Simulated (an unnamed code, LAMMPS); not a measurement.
# Aqueous Zn2+ and SO4 2-, 3.4 mol of salt per kg of water at 330 K (165 atoms): cheaper and dearer calculations compared

Aim: see how far forces, energy, pressure and gap of aqueous Zn2+ and SO4 2-, 3.4 mol of salt per kg of water at 330 K (165 atoms) move when the settings change, and what each change costs. A setting counts as converged where the r.m.s. difference of forces stays under 1 % of the r.m.s. force.

Program: the unnamed code. Level of theory: Kohn-Sham DFT, PBE+D4, PAW (set soft_2), plane waves. Results are calculated unless marked as measured.

## Step 1: Starting point

The cell holds 165 atoms: 61 O, 3 S, 98 H and 3 Zn. Its edges and angles: a = 11.346 Å, b = 11.346 Å, c = 11.346 Å, α = 90.0°, β = 90.0°, γ = 90.0°. 49 H2O, 3 Zn2+, 3 SO4 2- placed at random, at 1.55 g/cm³; overlaps pushed apart, then 10 ps at 420 K with divalent ions of Li, Roberts, Chakravorty and Merz (J. Chem. Theory Comput. 9, 2733 (2013)); MMFF94 bonds, angles, torsions, charges and radii (Halgren, J. Comput. Chem. 17, 490 (1996)) in harmonic and 12-6 forms; SPC/E water (Berendsen, Grigera and Straatsma, J. Phys. Chem. 91, 6269 (1987)). Snapshot after 20 ps at 330 K and fixed volume.

Limits known from the start: The network of contacts between molecules at the start is that of the classical potential that made the cell, and needn't be the one that DFT or experiment would give. The density was typed from a rule of thumb and may lie off the real one at this temperature. Only the Γ point is sampled in the main run, in a cell whose shortest periodic width is 11 Å.

## Step 2: Making the structure

A classical potential makes the cell.

This step: classical MD, divalent ions of Li, Roberts, Chakravorty and Merz (J. Chem. Theory Comput. 9, 2733 (2013)); MMFF94 bonds, angles, torsions, charges and radii (Halgren, J. Comput. Chem. 17, 490 (1996)) in harmonic and 12-6 forms; SPC/E water (Berendsen, Grigera and Straatsma, J. Phys. Chem. 91, 6269 (1987)) (LAMMPS 22 Jul 2025 - Update 4).

in.lmp reads:

```
# aqueous Zn2+ and SO4 2-, 3.4 mol of salt per kg of water
units real
atom_style full
boundary p p p
bond_style harmonic
angle_style harmonic
dihedral_style opls
improper_style harmonic
special_bonds lj 0 0 0.5 coul 0 0 0.75
read_data data.lmp
neigh_modify delay 0 every 1 check yes one 4000
comm_modify cutoff 12.0
timestep 0.5
thermo_style custom step time temp pe press density
thermo_modify norm yes
# push overlapping molecules apart
pair_style soft 2.6
pair_coeff * * 0.0
variable a equal ramp(1,60)
fix ad all adapt 1 pair soft a * * v_a
velocity all create 420 784451 mom yes dist gaussian
fix lim all nve/limit 0.03
fix lan all langevin 420 420 50 784452 zero yes
thermo 1000
run 3000 post no
unfix ad
pair_style lj/cut/coul/long 9.0
pair_modify mix arithmetic tail yes
pair_coeff 1 1 0.0763 3.0960   # O
pair_coeff 2 2 0.2681 3.4180   # S
pair_coeff 3 3 0.1553 3.1660   # O
pair_coeff 4 4 0.0000 1.0000   # H
pair_coeff 5 5 0.0035 2.2736   # Zn
kspace_style pppm 1.0e-4
# [... 18 lines left out ...]
compute msd all msd com yes
thermo 5000
fix md all nvt temp 330 330 100
run 20000 post no
print "== T330: mean square displacement over the hold $(c_msd[4]:%.2f) A^2"
unfix md
uncompute msd
write_dump all custom T330.dump id type xs ys zs modify sort id
```

Started as:

```bash
$ lmp -in in.lmp -log none -nocite
```

Numbers of over 12 decimals in the logs are rounded to 6 here.

The program printed:

```text
LAMMPS (22 Jul 2025 - Update 4)
Reading data file ...
  orthogonal box = (0 0 0) to (11.34645 11.34645 11.34645)
  165 atoms
  orthogonal box = (0 0 0) to (11.34645 11.34645 11.34645)
  110 bonds
  67 angles
   Step          Time           Temp          PotEng         Press         Density
         0   0              420            0.81794916     1997.4988      1.5540007
      1000   500            387.16765      1.8852182      64221.191      1.5540007
      2000   1000           409.76886      1.8415837      84362.537      1.5540007
      3000   1500           408.79359      1.8002985      112010.45      1.5540007
PPPM initialization ...
  G vector (1/distance) = 0.31195653
  grid = 8 8 8
  estimated relative force accuracy = 5.9548884e-05
   Step          Time           Temp          PotEng         Press         Density
      3000   1500           408.79359     -4.4160384      80011.627      1.5540007
      3100   1550           408.79359     -17.275147     -6003.7544      1.5540007
      3200   1600           408.79359     -17.737117     -2170.1664      1.5540007
      3300   1650           408.79359     -17.95366      -8271.9639      1.5540007
Minimization stats:
  Stopping criterion = max iterations
  Energy initial, next-to-last, final =
     -4.41603841216118  -17.9528787877006  -17.9536596392456
  Force two-norm initial, final = 957.0347 17.918708
  Iterations, force evaluations = 300 585
   Step          Time           Temp          PotEng         Press         Density
         0   0              420           -17.95366      -8100.5297      1.5540007
      1000   500            401.9531      -16.816855      3783.5029      1.5540007
      2000   1000           418.62192     -16.401171     -8388.2973      1.5540007
   Step          Time           Temp          PotEng         Press         Density
      2000   1000           596.99126     -16.960389     -18597.56       1.5540007
[... 5 lines left out ...]
   Step          Time           Temp          PotEng         Press         Density
[... 4 lines left out ...]
   Step          Time           Temp          PotEng         Press         Density
[... 2 lines left out ...]
     25000   24000          354.50556     -17.327274      526.09682      1.5540007
     30000   29000          348.88946     -17.318022      1155.7749      1.5540007
     35000   34000          382.88767     -17.40341       3501.9251      1.5540007
     37000   36000          315.3332      -17.347978      258.81701      1.5540007
== T330: mean square displacement over the hold 3.31 A^2
```

The input also reads data.lmp (atoms, bonds and types; not printed here).

## Step 3: Plane-wave single point

This run is the reference for what follows, at a cutoff of 420 eV.

input.yaml reads:

```yaml
crystal:
  lattice:
    - [11.34645, 0.0, 0.0]
    - [0.0, 11.34645, 0.0]
    - [0.0, 0.0, 11.34645]
  atoms:
    - { symbol: O, position: [0.38125, 0.62626, 0.77161] }
    - { symbol: S, position: [0.462, 0.61801, 0.67756] }
    - { symbol: O, position: [0.57897, 0.58138, 0.71643] }
    - { symbol: O, position: [0.47904, 0.7364, 0.62861] }
    - { symbol: O, position: [0.41952, 0.53824, 0.58837] }
    - { symbol: O, position: [0.91025, 0.39457, 0.14451] }
    - { symbol: S, position: [0.87589, 0.28088, 0.18837] }
    - { symbol: O, position: [0.88983, 0.19018, 0.09911] }
    - { symbol: O, position: [0.75411, 0.27849, 0.22041] }
    - { symbol: O, position: [0.94339, 0.25326, 0.29096] }
    - { symbol: O, position: [0.27703, 0.83801, 0.30852] }
    - { symbol: S, position: [0.31415, 0.73125, 0.25172] }
    - { symbol: O, position: [0.29585, 0.74402, 0.12818] }
    - { symbol: O, position: [0.24396, 0.63965, 0.30803] }
    - { symbol: O, position: [0.43875, 0.70887, 0.27031] }
    - { symbol: O, position: [0.70012, 0.33093, 0.44847] }
    - { symbol: H, position: [0.63935, 0.39106, 0.42706] }
    - { symbol: H, position: [0.73224, 0.29421, 0.37507] }
    - { symbol: O, position: [0.43402, 0.43378, 0.18219] }
    - { symbol: H, position: [0.42493, 0.40432, 0.09963] }
    - { symbol: H, position: [0.41803, 0.52042, 0.1844] }
    - { symbol: O, position: [0.94171, 0.29616, 0.66315] }
    - { symbol: H, position: [0.896, 0.25658, 0.72728] }
    - { symbol: H, position: [0.0006, 0.23966, 0.62989] }
    - { symbol: O, position: [0.68253, 0.69, 0.89936] }
    - { symbol: H, position: [0.72094, 0.73124, 0.96712] }
    - { symbol: H, position: [0.59504, 0.69148, 0.90984] }
    - { symbol: O, position: [0.33956, 0.48282, 0.93837] }
    - { symbol: H, position: [0.26883, 0.4389, 0.90949] }
    - { symbol: H, position: [0.36883, 0.53642, 0.87482] }
    - { symbol: O, position: [0.73214, 0.0333, 0.88311] }
    - { symbol: H, position: [0.81791, 0.05314, 0.87884] }
    [... 127 atom lines left out ...]
    - { symbol: O, position: [0.46918, 0.18987, 0.51915] }
    - { symbol: H, position: [0.51239, 0.24359, 0.46424] }
    - { symbol: H, position: [0.52514, 0.13021, 0.55196] }
    - { symbol: Zn, position: [0.13122, 0.55658, 0.36494] }
    - { symbol: Zn, position: [0.54174, 0.04877, 0.19061] }
    - { symbol: Zn, position: [0.72429, 0.59855, 0.75674] }
kpoints:
  mp_grid: { grid: [1, 1, 1] }
hamiltonian:
  xc: pbe
  dispersion: d4
scf:
  occupations: { method: gaussian, width: 0.025 }
output:
  forces: true
  stress: true
  populations: intrinsic
  dos:
    method: { smearing: { sigma: 0.15 } }
    de: 0.1
    projected: { site_lists: { H: [H], O: [O], S: [S], Zn: [Zn] } }
  eigenvalues: true
  write_density: true
  write_potential: true
  volumetric_format: npy
  elf: true
```

Started as:

```bash
$ dft run input.yaml --threads 4 --pin off --max-ram 8192MiB --backend cpu --events-out ev --progress --plain --runs-dir out
```

The program printed:

```text
Engine: dft, aarch64-unknown-linux-gnu
Pseudopotentials: kind: paw
Pseudopotential: O, paw, valence charge 6, recommended cutoff 420 eV (normal), O.paw
Pseudopotential: S, paw, valence charge 6, recommended cutoff 420 eV (normal), S.paw
Pseudopotential: H, paw, valence charge 1, recommended cutoff 420 eV (normal), H.paw
Pseudopotential: Zn, paw, valence charge 12, recommended cutoff 420 eV (normal), Zn.paw
[... 5 lines on functional and potentials left out ...]
Crystal: 165 atoms, lattice volume = 1460.764 Å³
Basis set: ecut = 420 eV, 28425 PW (Γ), exchange–correlation on 160×160×160 points (8 copies of the dense FFT grid, shifted against one another)
Bands: 424, of which v1, the nominal top of the filled ones, is band 259 counted from 1 (258 counted from 0)
Symmetry: 1 space group operations
Space group: P1 (ITA 1), of the structure as read, at distance tolerance 1.1e-4 Å
k-points: 1
[... 9 lines on functional and potentials left out ...]
Initial density: superposition of atomic densities (neutral atoms: chi_scale 0, normalization atom), corrected by the library's trained network
Initial wavefunctions: pseudopotential atomic-orbital guess
Functional: x = pbe(κ = 0.804, μ = 0.219515), c = pbe(β = 0.066725)
SCF iter   1: F=—  HF=-48848.092572 eV  |F-HF|=—  |Δ(HF+E_count)|=         —  Δρ=3.59e-3  dr2=1.73e-1  ethr=1.77e-3  ⟨swp⟩=5.0  Hψ=1771  notcnv=0  defer=139
preconditioner: auto → Resta (q_TF=auto, 2.295 Å⁻¹)  ε∞=2.5  [insulator: Δε(μ)=3.959 eV  Ē_g=17.992 eV  σ=0.025 eV  W_gap=1.00  n_scr=304 (ndim 8)  ℏωp=22.1 eV  f_vac=0.220  D(μ)=0.00/eV (n_scr^D=0)  ε∞_Penn≈2.5]
SCF iter   2: F=—  HF=-48847.981670 eV  |F-HF|=—  |Δ(HF+E_count)|=   1.11e-1  Δρ=1.68e-3  dr2=3.46e-2  ethr=3.33e-5  ⟨swp⟩=2.0  Hψ=751  notcnv=0  defer=158
SCF iter   3: F=—  HF=-48847.972350 eV  |F-HF|=—  |Δ(HF+E_count)|=   9.32e-3  Δρ=6.71e-4  dr2=8.88e-3  ethr=6.68e-6  ⟨swp⟩=2.0  Hψ=532  notcnv=0  defer=158
SCF iter   4: F=—  HF=-48847.970624 eV  |F-HF|=—  |Δ(HF+E_count)|=   1.73e-3  Δρ=2.25e-4  dr2=8.29e-4  ethr=1.71e-6  ⟨swp⟩=2.0  Hψ=529  notcnv=0  defer=158
SCF iter   5: F=—  HF=-48847.970594 eV  |F-HF|=—  |Δ(HF+E_count)|=   3.06e-5  Δρ=1.09e-4  dr2=1.52e-4  ethr=1.60e-7  ⟨swp⟩=3.0  Hψ=525  notcnv=0  defer=158
SCF iter   6: F=—  HF=-48847.970593 eV  |F-HF|=—  |Δ(HF+E_count)|=   5.98e-7  Δρ=5.82e-5  dr2=3.38e-5  ethr=2.94e-8  ⟨swp⟩=3.0  Hψ=588  notcnv=0  defer=158
SCF iter   7: F=—  HF=-48847.968537 eV  |F-HF|=—  |Δ(HF+E_count)|=   2.06e-3  Δρ=1.61e-5  dr2=3.32e-6  ethr=6.53e-9  ⟨swp⟩=2.0  Hψ=622  notcnv=0  defer=158
SCF iter   8: F=—  HF=-48847.968538 eV  |F-HF|=—  |Δ(HF+E_count)|=   1.16e-6  Δρ=9.03e-6  dr2=1.03e-6  ethr=6.41e-10  ⟨swp⟩=3.0  Hψ=540  notcnv=0  defer=158
SCF iter   9: F=-48847.968538 eV  HF=-48847.968538 eV  |F-HF|=1.39e-8  |Δ(HF+E_count)|=   8.08e-8  Δρ=2.26e-6  dr2=7.37e-8  ethr=1.93e-11  ⟨swp⟩=20.0  Hψ=4012  notcnv=0
SCF 1 converged in 9 iterations: F = -48847.968538 eV  dr2 = 7.37e-8
  greatest PAW one-centre occupation: 0.995 electrons in one spin orbital (limit 2), on the Zn atom at site 162 (counted from 0), in its partial waves of l = 2
WARN: The input density's exchange-correlation potential varies sharply where the density is thin. Do not read a vacuum level from v_tot or v_xc, or from such a field of the output density. On a cell that repeats whose density bears no net charge and no dipole along the vacuum's axis use v_es (v_loc + v_h of the components); [...]
SCF converged after 9 iterations
Free energy (F): -48847.968538 eV
Harris-Foulkes:  -48847.968538 eV  (|F-HF|=1.39e-8)
Internal energy: -48847.968538 eV  (E = F + TS)
E sigma→0 (E₀):  -48847.968538 eV
Fermi energy:    1.860949 eV
--- Per-component energies (eV) ---
  E_band       = -4139.811934
  E_kinetic    = 12854.219561
  E_local      = -48701.596675  (includes V_loc(G=0)·N_el)
  E_nonlocal   = 5060.396537
  E_hartree    = 18725.043444
  E_xc         = -6057.389950
  E_vxc        = -7263.631259  (∫ρ·V_xc dr)
  E_paw        = -17048.050421  (= ΣΔE_a)
  E_vpaw       = -3539.331521  (= ΣTr[D̂ρ^β])
  E_aug_tail   = 0.039108  (compensation charges beyond the density's cutoff)
  E_ewald      = -13672.679654
  E_disp       = -7.950488  (pairwise vdW)
  E_smearing   = -0.000000  (= −TS)
  E_closure    = 0.000000  (closes the sum)
  Σ components = -48847.968538   (vs F -48847.968538, Δ=0.00e0)
--- Forces (eV/Å), atoms counted from 1 ---
  atom   1  O     -2.76582602     0.47730675     3.19654363
  atom   2  S      4.39083789    -0.37290716    -1.79115563
  atom   3  O     -4.73568112    -1.34509820    -0.41950038
  atom   4  O     -0.18461053     1.24583134    -1.25276262
  atom   5  O     -0.52037846    -0.97209373    -1.71232999
  atom   6  O      0.67513288     2.70083778    -1.06207498
  atom   7  S     -1.58788366    -1.20775673    -1.29070767
  atom   8  O      1.04440570    -1.06183640    -1.41840875
  atom   9  O     -2.88596582     0.73955315     0.81028623
  atom  10  O      3.09926527    -0.47543252     2.44614825
  atom  11  O     -0.20970415     3.33665208     1.64906211
  atom  12  S     -1.45342589    -2.11463094     2.30181496
  atom  13  O     -0.96834151    -0.13926409    -3.74171444
  atom  14  O      4.25577041     1.66453889    -2.28975513
[...]
atom 164  Zn     0.16096404    -0.53212892    -0.13681925
  atom 165  Zn     4.14794301     0.60679953     1.07555030
  max |Σ_I F_I| component: 4.96e-5 eV/Å
--- Stress (GPa, compression-positive) ---
        4.107716       0.381309       0.310835
        0.381309       3.814187      -0.144229
        0.310835      -0.144229       4.728310
  P = ⅓ Tr σ = 4.2167 GPa (42.167 kbar)
--- Band table (eV) ---
  k-point 0: bands = ["-25.5909", "-25.0328", "-25.0259", "-21.6505", [... 408 levels ...], "13.1155", "13.1204", "13.1396", "13.1670", "13.1866", "13.2729", "13.3201", "13.3737", "13.3962", "13.4138", "13.4619", "13.5031"]
--- intrinsic populations: 165 sites ---
  site symbol       q [e]
     0      O      6.8508
     1      S      3.4621
     2      O      7.0040
[...]
164     Zn     10.4422
  spilling = 0.000000 (of n_electrons = 518.000000)
```

It took 33 s on 4 threads of Arm Neoverse V2, shared host; peak memory 2 GiB; 2.1 min of CPU time.

The column dr2 measures how far the density is from self-consistency, as an energy; F and HF (Harris–Foulkes) agree once it is small.

The program notes that the exchange-correlation potential is rough where the density is thin.

The run gave:

| Property | Result |
| --- | --- |
| free energy | -48847.9685 eV |
| free energy per atom | -296.0483 eV/atom |
| SCF cycles | 9 |
| pressure | 4.217 GPa |
| r.m.s. force component | 0.9566 eV/Å |
| longest force | 5.111 eV/Å |
| Fermi energy | 1.861 eV |
| gap (highest filled to lowest empty level) | 3.842 eV |

The r.m.s. force component of 0.96 eV/Å and the pressure of 4.2 GPa set the scale for the differences below.

## Step 4: Support functions low

The cell is solved in localised support functions.

This step: Kohn-Sham DFT, PBE+D4, PAW (set soft_2), localised support functions (low) (unnamed code).

input.yaml, the sections that differ from step 3:

```yaml
scf:
  occupations: { method: gaussian, width: 0.025 }
  eigensolver: { kind: { support_functions: { accuracy: low } } }
  max_iter: 150
output:
  forces: true
  stress: true
  populations: true
  dos:
    method: { smearing: { sigma: 0.1 } }
    de: 0.1
    projected: { site_lists: { H: [H], O: [O], S: [S], Zn: [Zn] } }
  eigenvalues: true
# crystal, kpoints, hamiltonian: as in step 3
```

The program printed:

```text
Warning: scf.eigensolver.kind.support_functions: disabling space-group detection — the functions' gradient is summed over unrotated k-points, so no spatial operation reduces the k-mesh or symmetrises the density; time reversal is kept, so that k and −k are solved as one point where they differ and the mesh holds both, and exact exchange and, on two spinor components, a DFT+U term hold to it where the run has them: [...]
settings of this run that can trade accuracy for cost: scf.eigensolver.kind.support_functions; scf.eigensolver.kind.support_functions.accuracy: low [...]
[...]
Crystal: 165 atoms, lattice volume = 1460.764 Å³
Basis set: ecut = 420 eV, 28425 PW (Γ), exchange–correlation on 180×180×180 points (8 copies of the dense FFT grid, shifted against one another)
Bands: 311, of which v1, the nominal top of the filled ones, is band 259 counted from 1 (258 counted from 0)
Symmetry: 1 space group operations
k-points: 1
[...]
SCF iter   1: F=—  HF=-48844.779848 eV  |F-HF|=—  |Δ(HF+E_count)|=         —  Δρ=1.19e-1  dr2=1.77e2  ethr=1.00e-1
[...]
SCF iter  15: F=—  HF=-48848.969925 eV  |F-HF|=—  |Δ(HF+E_count)|=   4.00e-3  Δρ=3.44e-4  dr2=1.03e-3  ethr=2.51e-7  κ⁻¹=2.2e-5(r=7)
SCF iter  16: F=-48848.971147 eV  HF=-48848.971183 eV  |F-HF|=3.59e-5  |Δ(HF+E_count)|=   1.26e-3  Δρ=5.06e-5  dr2=2.33e-5  ethr=2.00e-7
SCF 1 converged in 16 iterations: F = -48848.999061 eV  dr2 = 2.33e-5
[...]
output.dos: on the support functions the solved levels are converged up to 6.036 eV from the Fermi level, so that the curves end at 5.448 eV, below the run's highest bands: a larger scf.n_extra_bands or scf.max_iter (beside forces or a stress its default or more) can extend them
SCF converged after 16 iterations
Stability not checked: this state was not tested for a lower state beside it, because the mixer in use, unlike msr1, does not test its closes by its own steps (another_mixer; see scf.mixing.algorithm and scf.lower_state_search)
Free energy (F): -48848.999061 eV
[...]
Internal energy: -48848.999061 eV  (E = F + TS)
E sigma→0 (E₀):  -48848.999061 eV
Fermi energy:    1.861555 eV
[...]
Σ components = -48848.999061   (vs F -48848.999061, Δ=0.00e0)
--- Forces (eV/Å), atoms counted from 1 ---
  atom   1  O     -2.76416197     0.47785731     3.19831207
  atom   2  S      4.39025564    -0.37380230    -1.78807052
  atom   3  O     -4.72870213    -1.34323882    -0.41810880
  atom   4  O     -0.18648306     1.24887883    -1.25699485
[...]
atom 165  Zn     4.14190430     0.60814896     1.07422079
  max |Σ_I F_I| component: 3.21e-3 eV/Å
--- Stress (GPa, compression-positive) ---
        4.009300       0.379603       0.319865
        0.379605       3.725015      -0.143382
        0.319867      -0.143383       4.643772
  P = ⅓ Tr σ = 4.1260 GPa (41.260 kbar)
--- Band table (eV) ---
[...]
--- Löwdin populations: 165 sites ---
  site symbol       q [e]
     0      O      6.7189
     1      S      3.4153
     2      O      6.8645
[...]
164     Zn     10.4244
  spilling = 0.011878 (of n_electrons = 518.000000)
[...]
```

Elapsed: 3.8 min, on 4 threads; peak memory 3.8 GiB.

The program notes that the band table was not solved further than the SCF left it and it switched symmetry off.

Keys that differ from the reference: support_functions.accuracy = "low" and scf.max_iter = 150.

Forces differ from the reference by 12 meV/Å r.m.s., 1.3 % of their size, over a tolerance of 1 %; the energy by -6.2 meV/atom and the pressure by -0.091 GPa. It took 3.8 min and 16 cycles; the reference's time can't be set against it, since the two runs asked for unlike analyses.

(Continued in part 2 of 4.)

[Logs are printed without paths, hosts, clocks, repeated set-up lines and the standing remarks that a program may print on its own settings, such as how far it seeks lower states.]

[Hosts, paths, dates, database ids (printed as entryN), source tags and the programs' standing remarks are cut or masked in the printed files.]

[The MMFF94 radii named for the starting cell were scaled by 0.96; in molecules described by MMFF94, hydrogen bound to N, O or S took a small fixed 12-6 site in their place.]
